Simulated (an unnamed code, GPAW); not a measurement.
# AgAs3 (model structure): optical spectrum from first principles

Aim: the dielectric function of AgAs3 (model structure), and the optical constants that follow from it. The cell was made here by substitution or stacking, whether or not such a phase is known. It was built so: All Au replaced by Ag and Sb replaced by As in the Im-3m structure of Sb3Au. The cell is first relaxed with the unnamed code.

Calculated with GPAW 26.7.0; DFT, LDA, plane-wave PAW (GPAW data sets), scalar-relativistic, RPA, optical limit.

**1. Starting point**

The structure is cubic, space group Im-3m (No. 229). The conventional cell has a = 5.575 Å, b = 5.575 Å, c = 5.575 Å, α = 90.00°, β = 90.00°, γ = 90.00°. Ag has 6 As at 2.79 Å nearest. Nearest to As lie 4 As at 2.79 Å and 2 Ag at 2.79 Å. All Au replaced by Ag and Sb replaced by As in the Im-3m structure of Sb3Au. Farther neighbours are not listed.

**2. Relaxation**

Spectra hang on bond lengths, so the cell is first brought to its minimum.

This step: DFT, LDA, plane-wave PAW, default files, scalar-relativistic, relaxation (unnamed code).

Input file input.yaml:

```yaml
crystal:
  lattice:
    - [-2.7876745, 2.7876745, 2.7876745]
    - [2.7876745, -2.7876745, 2.7876745]
    - [2.7876745, 2.7876745, -2.7876745]
  atoms:
    - { symbol: Ag, position: [0.0, 0.0, 0.0] }
    - { symbol: As, position: [0.5, 0.5, 0.0] }
    - { symbol: As, position: [0.5, 0.0, 0.5] }
    - { symbol: As, position: [0.0, 0.5, 0.5] }
kpoints:
  mp_grid: { grid: [6, 6, 6] }
scf:
  occupations: { method: fermi_dirac, width: 0.05 }
hamiltonian:
  xc: lda
output:
  forces: true
  stress: true
relax:
  f_tol: 0.02
  max_steps: 50
  cell: {}
```

Command:

```bash
> dft run input.yaml --threads 1 --pin off --max-ram 4096MiB --backend cpu --events-out ev --progress --plain --runs-dir out
```

Numbers of over 12 decimals in the logs are rounded to 6 here.

What it wrote:

```text
Engine: dft, aarch64-unknown-linux-gnu
Pseudopotentials: kind: paw
Pseudopotential: Ag, paw, valence charge 19, recommended cutoff 420 eV (normal), Ag.paw
Pseudopotential: As, paw, valence charge 15, recommended cutoff 420 eV (normal), As.paw
Functional definition: SPW92
  exchange = slater_x
  correlation = pw_c
Crystal: 4 atoms, lattice volume = 86.654 Å³
Basis set: ecut = 420 eV, 1721 PW (Γ)
Bands: 39, of which v1, the nominal top of the filled ones, is band 32 counted from 1 (31 counted from 0)
Symmetry: 48 space group operations
Space group: Im-3m (ITA 229), of the structure as read, at distance tolerance 4.4e-5 Å
k-points: 16 of 216
Non-local potential: Ag, projectors of the file, l = 0: 3, l = 1: 2, l = 2: 2, l = 3: 1
Non-local potential: As, projectors of the file, l = 0: 2, l = 1: 2, l = 2: 3, l = 3: 1
PAW form: soft (Blöchl's): semilocal exchange-correlation on the pseudo side does not see the compensation charge
PAW frozen core: Ag, regenerated for the run's functional, and the local potential with it (the file was generated under x = pbe(κ = 0.804, μ = 0.219515), c = pbe(β = 0.066725))
PAW frozen core: As, regenerated for the run's functional, and the local potential with it (the file was generated under x = pbe(κ = 0.804, μ = 0.219515), c = pbe(β = 0.066725))
PAW one-centre angular grid: Ag, 590 points (default); XC on 64 Gauss nodes
PAW one-centre angular grid: As, 590 points (default); XC on 64 Gauss nodes
Initial density: superposition of atomic densities (neutral atoms: chi_scale 0, normalization atom), corrected by the library's trained network
Initial wavefunctions: pseudopotential atomic-orbital guess
Functional: x = slater, c = lda
SCF iter   1: F=—  HF=-21778.051627 eV  |F-HF|=—  |Δ(HF+E_count)|=         —  Δρ=6.74e-3  dr2=3.27e-2  ethr=1.77e-3  ⟨swp⟩=5.8  Hψ=2128  notcnv=0  defer=4
preconditioner: auto → Kerker (q_TF=auto, 2.594 Å⁻¹)  [metal: Δε(μ)=0.006 eV  Ē_g=8.996 eV  σ=0.050 eV  W_gap=0.03  n_scr=18 (ndim 8)  ℏωp=20.3 eV  f_vac=0.006  D(μ)=3.19/eV (n_scr^D=18)]
SCF iter   2: F=—  HF=-21778.045253 eV  |F-HF|=—  |Δ(HF+E_count)|=   6.37e-3  Δρ=2.98e-3  dr2=5.64e-3  ethr=5.11e-5  ⟨swp⟩=2.1  Hψ=930  notcnv=0  defer=14
SCF iter   3: F=—  HF=-21778.043923 eV  |F-HF|=—  |Δ(HF+E_count)|=   1.33e-3  Δρ=8.92e-4  dr2=4.43e-4  ethr=8.81e-6  ⟨swp⟩=2.0  Hψ=701  notcnv=0  defer=14
SCF iter   4: F=—  HF=-21778.043793 eV  |F-HF|=—  |Δ(HF+E_count)|=   1.29e-4  Δρ=2.05e-4  dr2=3.29e-5  ethr=6.92e-7  ⟨swp⟩=2.1  Hψ=1040  notcnv=0  defer=14
SCF iter   5: F=—  HF=-21778.043768 eV  |F-HF|=—  |Δ(HF+E_count)|=   2.56e-5  Δρ=9.35e-5  dr2=6.83e-6  ethr=5.14e-8  ⟨swp⟩=2.0  Hψ=1052  notcnv=0  defer=14
SCF iter   6: F=—  HF=-21778.043767 eV  |F-HF|=—  |Δ(HF+E_count)|=   1.27e-6  Δρ=1.43e-5  dr2=2.27e-7  ethr=1.07e-8  ⟨swp⟩=2.9  Hψ=1101  notcnv=0  defer=14
SCF iter   7: F=-21778.043766 eV  HF=-21778.043767 eV  |F-HF|=1.36e-8  |Δ(HF+E_count)|=   4.78e-8  Δρ=2.72e-6  dr2=1.42e-8  ethr=1.56e-10  ⟨swp⟩=4.0  Hψ=2164  notcnv=0
SCF 1 converged in 7 iterations: F = -21778.043766 eV  dr2 = 1.42e-8
  greatest PAW one-centre occupation: 1.002 electrons in one spin orbital (limit 2), on the Ag atom at site 0 (counted from 0), in its partial waves of l = 0
relax step   1: F+E_penalty+E_count = -21778.04376649 eV  Δ(F+E_penalty+E_count) = +0.000e0 eV  max|allowed force component| = 7.001e-30 eV/Å  Δτ_max = 0.0000 Å  P = -11.019 GPa  Ω = 86.654 Å³  (7 SCF iters, dr2 threshold 1.00e-7 eV, accepted)
Crystal: 4 atoms, lattice volume = 74.588 Å³
Basis set: ecut = 420 eV, 1481 PW (Γ)
Initial density: handed on by an earlier stage of this run
Initial wavefunctions: those handed on with the density
iter 1 solved again at ethr=3.16e-4 eV; its pass at ethr=3.10e-3 eV (dr2=2.02e-1 eV) is discarded
SCF iter   1: F=—  HF=-21778.595266 eV  |F-HF|=—  |Δ(HF+E_count)|=         —  Δρ=1.32e-2  dr2=2.08e-1  ethr=3.16e-4  ⟨swp⟩=1.5  Hψ=2827  notcnv=0
preconditioner: auto → Resta (q_TF=auto, 2.660 Å⁻¹)  ε∞=5.9  [insulator: Δε(μ)=0.140 eV  Ē_g=9.865 eV  σ=0.050 eV  W_gap=0.59  n_scr=18 (ndim 8)  ℏωp=21.9 eV  f_vac=0.000  D(μ)=1.80/eV (n_scr^D=12)  ε∞_Penn≈5.9]
SCF iter   2: F=—  HF=-21778.560479 eV  |F-HF|=—  |Δ(HF+E_count)|=   3.48e-2  Δρ=5.15e-3  dr2=3.76e-2  ethr=3.16e-4  ⟨swp⟩=2.0  Hψ=831  notcnv=0
preconditioner: auto → Kerker (q_TF=auto, 2.660 Å⁻¹)  [metal: Δε(μ)=0.068 eV  Ē_g=9.934 eV  σ=0.050 eV  W_gap=0.33  n_scr=18 (ndim 8)  ℏωp=21.9 eV  f_vac=0.000  D(μ)=2.54/eV (n_scr^D=18)]
SCF iter   3: F=—  HF=-21778.552409 eV  |F-HF|=—  |Δ(HF+E_count)|=   8.07e-3  Δρ=1.59e-3  dr2=3.55e-3  ethr=5.87e-5  ⟨swp⟩=1.6  Hψ=757  notcnv=0  defer=2
SCF iter   4: F=—  HF=-21778.551549 eV  |F-HF|=—  |Δ(HF+E_count)|=   8.60e-4  Δρ=3.56e-4  dr2=9.45e-5  ethr=5.55e-6  ⟨swp⟩=2.0  Hψ=778  notcnv=0  defer=3
SCF iter   5: F=—  HF=-21778.551519 eV  |F-HF|=—  |Δ(HF+E_count)|=   3.01e-5  Δρ=1.64e-4  dr2=2.09e-5  ethr=1.48e-7  ⟨swp⟩=2.0  Hψ=926  notcnv=0  defer=3
SCF iter   6: F=—  HF=-21778.551513 eV  |F-HF|=—  |Δ(HF+E_count)|=   5.72e-6  Δρ=5.32e-5  dr2=1.63e-6  ethr=3.27e-8  ⟨swp⟩=2.0  Hψ=1053  notcnv=0  defer=3
SCF iter   7: F=-21778.551513 eV  HF=-21778.551513 eV  |F-HF|=8.51e-8  |Δ(HF+E_count)|=   5.72e-8  Δρ=1.01e-5  dr2=1.18e-7  ethr=6.25e-10  ⟨swp⟩=4.1  Hψ=1883  notcnv=0
SCF 2 converged in 7 iterations: F = -21778.551513 eV  dr2 = 1.18e-7
  greatest PAW one-centre occupation: 1.003 electrons in one spin orbital (limit 2), on the Ag atom at site 0 (counted from 0), in its partial waves of l = 0
relax step   2: F+E_penalty+E_count = -21778.55151299 eV  Δ(F+E_penalty+E_count) = -5.077e-1 eV  max|allowed force component| = 1.213e-29 eV/Å  Δτ_max = 0.0000 Å  P = -0.820 GPa  Ω = 74.588 Å³  energy of the carried Pulay correction = +2.291e-3 eV  (7 SCF iters, dr2 threshold 4.00e-7 eV, accepted)
Crystal: 4 atoms, lattice volume = 73.763 Å³
Basis set: ecut = 420 eV, 1433 PW (Γ)
iter 1 solved again at ethr=1.83e-6 eV; its pass at ethr=3.10e-3 eV (dr2=1.17e-3 eV) is discarded
SCF iter   1: F=—  HF=-21778.553410 eV  |F-HF|=—  |Δ(HF+E_count)|=         —  Δρ=1.12e-3  dr2=1.56e-3  ethr=1.83e-6  ⟨swp⟩=2.1  Hψ=2704  notcnv=0
preconditioner: auto → Kerker (q_TF=auto, 2.664 Å⁻¹)  [metal: Δε(μ)=0.026 eV  Ē_g=10.051 eV  σ=0.050 eV  W_gap=0.13  n_scr=18 (ndim 8)  ℏωp=22.0 eV  f_vac=0.000  D(μ)=2.98/eV (n_scr^D=18)]
SCF iter   2: F=—  HF=-21778.553122 eV  |F-HF|=—  |Δ(HF+E_count)|=   2.88e-4  Δρ=3.87e-4  dr2=1.42e-4  ethr=1.83e-6  ⟨swp⟩=2.0  Hψ=756  notcnv=0
SCF iter   3: F=—  HF=-21778.553095 eV  |F-HF|=—  |Δ(HF+E_count)|=   2.63e-5  Δρ=2.02e-4  dr2=4.40e-5  ethr=2.22e-7  ⟨swp⟩=1.0  Hψ=624  notcnv=0
SCF iter   4: F=—  HF=-21778.553085 eV  |F-HF|=—  |Δ(HF+E_count)|=   1.06e-5  Δρ=4.61e-5  dr2=1.54e-6  ethr=6.87e-8  ⟨swp⟩=2.0  Hψ=757  notcnv=0
SCF iter   5: F=-21778.553084 eV  HF=-21778.553084 eV  |F-HF|=2.07e-7  |Δ(HF+E_count)|=   5.40e-7  Δρ=1.77e-5  dr2=2.78e-7  ethr=6.25e-10  ⟨swp⟩=4.0  Hψ=2051  notcnv=0
SCF 3 converged in 5 iterations: F = -21778.553084 eV  dr2 = 2.78e-7
relax step   3: F+E_penalty+E_count = -21778.55308410 eV  Δ(F+E_penalty+E_count) = -1.571e-3 eV  max|allowed force component| = 3.119e-29 eV/Å  Δτ_max = 0.0000 Å  P = +0.288 GPa  Ω = 73.763 Å³  energy of the carried Pulay correction = +2.461e-3 eV  (5 SCF iters, dr2 threshold 4.00e-7 eV, accepted)
[...]
relax step   4: F+E_penalty+E_count = -21778.55322851 eV  Δ(F+E_penalty+E_count) = -1.444e-4 eV  max|allowed force component| = 1.479e-29 eV/Å  Δτ_max = 0.0000 Å  P = -0.004 GPa  Ω = 73.976 Å³  energy of the carried Pulay correction = +2.417e-3 eV  (4 SCF iters, dr2 threshold 2.07e-7 eV, accepted)
Initial wavefunctions: pseudopotential atomic-orbital guess (no wavefunctions were taken with the density)
iter 1 solved again at ethr=2.62e-8 eV; its pass at ethr=3.10e-3 eV (dr2=1.68e-5 eV) is discarded
SCF iter   1: F=—  HF=-21778.550972 eV  |F-HF|=—  |Δ(HF+E_count)|=         —  Δρ=1.56e-4  dr2=3.26e-6  ethr=2.62e-8  ⟨swp⟩=3.0  Hψ=3729  notcnv=0
preconditioner: auto → Kerker (q_TF=auto, 2.663 Å⁻¹)  [metal: Δε(μ)=0.042 eV  Ē_g=10.036 eV  σ=0.050 eV  W_gap=0.20  n_scr=18 (ndim 8)  ℏωp=22.0 eV  f_vac=0.000  D(μ)=3.07/eV (n_scr^D=18)]
SCF iter   2: F=—  HF=-21778.550973 eV  |F-HF|=—  |Δ(HF+E_count)|=   8.57e-7  Δρ=9.14e-5  dr2=1.99e-6  ethr=5.09e-9  ⟨swp⟩=2.0  Hψ=1140  notcnv=0
SCF iter   3: F=—  HF=-21778.550973 eV  |F-HF|=—  |Δ(HF+E_count)|=   2.16e-7  Δρ=3.90e-5  dr2=4.81e-7  ethr=3.11e-9  ⟨swp⟩=1.0  Hψ=624  notcnv=0
SCF iter   4: F=—  HF=-21778.550973 eV  |F-HF|=—  |Δ(HF+E_count)|=   2.34e-7  Δρ=6.28e-6  dr2=3.15e-8  ethr=7.51e-10  ⟨swp⟩=2.7  Hψ=1089  notcnv=0
SCF iter   5: F=—  HF=-21778.550973 eV  |F-HF|=—  |Δ(HF+E_count)|=   4.18e-9  Δρ=3.85e-6  dr2=1.00e-8  ethr=4.93e-11  ⟨swp⟩=2.1  Hψ=1125  notcnv=0
SCF iter   6: F=—  HF=-21778.550973 eV  |F-HF|=—  |Δ(HF+E_count)|=   3.11e-9  Δρ=6.61e-7  dr2=3.42e-10  ethr=1.57e-11  ⟨swp⟩=2.0  Hψ=1089  notcnv=0
SCF iter   7: F=-21778.550973 eV  HF=-21778.550973 eV  |F-HF|=0.00e0  |Δ(HF+E_count)|=  3.64e-11  Δρ=1.44e-7  dr2=1.25e-11  ethr=1.00e-12  ⟨swp⟩=2.4  Hψ=2366  notcnv=0
SCF 5 converged in 7 iterations: F = -21778.550973 eV  dr2 = 1.25e-11
relax step   5: F+E_penalty+E_count = -21778.55097264 eV  Δ(F+E_penalty+E_count) = +2.256e-3 eV  max|allowed force component| = 3.292e-30 eV/Å  Δτ_max = 0.0000 Å  P = -0.011 GPa  Ω = 73.976 Å³  stress off target by 1.08e-2 GPa  SCF on the basis re-selected at this cell (its energy is not comparable with the rows above)  (7 SCF iters)
basis re-selected at this cell: Δ(F+E_penalty+E_count) = +2.256e-3 eV, ΔP = -0.007 GPa vs the last step (what re-selecting the basis moved, of the pressure what is left beyond the Pulay correction that the steps carried, after the strain that the cell walked since its last selection, with what the two solves' SCF thresholds leave and, on support functions, any second-order correction that the steps lacked; it is no measure of the basis error at this ecutwfc). The dense FFT grid was sized anew with the basis: this SCF ran on 32×32×32 points, the steps before it on 36×36×36, so part of this shift can come from that change (see relax.cell in the input reference). [rest of the remark cut]
SCF converged after 7 iterations
Free energy (F): -21778.550973 eV
Harris-Foulkes:  -21778.550973 eV  (|F-HF|=0.00e0)
Internal energy: -21778.527504 eV  (E = F + TS)
E sigma→0 (E₀):  -21778.539239 eV
Entropy (-TS):   -0.023468 eV (-5.867 meV/atom)
Fermi energy:    13.102740 eV
--- Per-component energies (eV) ---
  E_band       = -905.317979
  E_kinetic    = 839.647287
  E_local      = -6979.321927  (includes V_loc(G=0)·N_el)
  E_nonlocal   = -1910.054248
  E_hartree    = 3675.207144
  E_xc         = -422.823232
  E_vxc        = -476.176105  (∫ρ·V_xc dr)
  E_paw        = -9029.632153  (= ΣΔE_a)
  E_vpaw       = 270.172487  (= ΣTr[D̂ρ^β])
  E_aug_tail   = 0.000303  (compensation charges beyond the density's cutoff)
  E_ewald      = -7958.501176
  E_core_change = 6.950498  (= ΣΔE_core)
  E_smearing   = -0.023468  (= −TS)
  E_closure    = 0.000000  (closes the sum)
  Σ components = -21778.550973   (vs F -21778.550973, Δ=0.00e0)
--- Forces (eV/Å), atoms counted from 1 ---
  atom   1  Ag    -0.00000000     0.00000000    -0.00000000
  atom   2  As     0.00000000    -0.00000000     0.00000000
  atom   3  As     0.00000000     0.00000000    -0.00000000
  atom   4  As     0.00000000    -0.00000000    -0.00000000
  max |Σ_I F_I| component: 2.87e-30 eV/Å
--- Stress (GPa, compression-positive) ---
       -0.010761      -0.000000       0.000000
       -0.000000      -0.010761      -0.000000
       -0.000000       0.000000      -0.010761
  P = ⅓ Tr σ = -0.0108 GPa (-0.108 kbar)
--- Relaxed structure (4 steps of the walk, 4 accepted, 1 SCFs on fresh bases) ---
  F+E_penalty+E_count = -21778.55097264 eV   max|allowed force component| = 3.292e-30 eV/Å   (the final SCF, on the basis selected at the relaxed cell)
  cell:  # Å, volume = 73.9755 Å³
    - [-2.644495, 2.644495, 2.644495]
    - [2.644495, -2.644495, 2.644495]
    - [2.644495, 2.644495, -2.644495]
  atoms:
    - { symbol: Ag, position: [0, 0, 0] }
    - { symbol: As, position: [0.5, 0.5, 0] }
    - { symbol: As, position: [0.5, 0, 0.5] }
    - { symbol: As, position: [0, 0.5, 0.5] }
```

Elapsed: 12 s, on 1 thread of Arm Neoverse V1, shared host; peak memory 0.36 GiB.

The steps of the relaxation:

```
step  energy less that of the first step (eV)  largest force component (eV/Å)  pressure (GPa)  volume (Å³)
   1                                   0.0000                          0.0000          -11.02        86.65
   2                                  -0.5077                          0.0000           -0.82        74.59
   3                                  -0.5093                          0.0000            0.29        73.76
   4                                  -0.5095                          0.0000            0.00        73.98
  5*                                  -0.5072                          0.0000           -0.01        73.98
```

Relaxation steps marked * repeat the geometry before them on a plane-wave basis chosen anew for their cell, so energy and pressure can jump there.

The run keeps the 48 symmetry operations that it works with, so distortions that break them were not tested.

```csv
"conventional cell, symmetrised",before,after,change
a (Å),5.575,5.289,-5.1 %
b (Å),5.575,5.289,-5.1 %
c (Å),5.575,5.289,-5.1 %
volume (Å³/atom),21.66,18.49,-14.6 %
```

Final coordinates:

```
Ag As
1.0
    -2.64449    2.64449    2.64449
     2.64449   -2.64449    2.64449
     2.64449    2.64449   -2.64449
Ag As
1 3
Direct
  0.00000 0.00000 0.00000
  0.50000 0.50000 0.00000
  0.50000 0.00000 0.50000
  0.00000 0.50000 0.50000
```

The relaxation ends with a pressure of -0.01 GPa.

[end of part 1 of 3]

[Machine, clock and banner lines and Python warnings are left out of the logs.]

[Logs are printed without paths, hosts, clocks, repeated set-up lines and the standing remarks that a program may print on its own settings, such as how far it seeks lower states.]

[Hosts, paths, dates, database ids (printed as entryN), source tags and the programs' standing remarks are cut or masked in the printed files.]
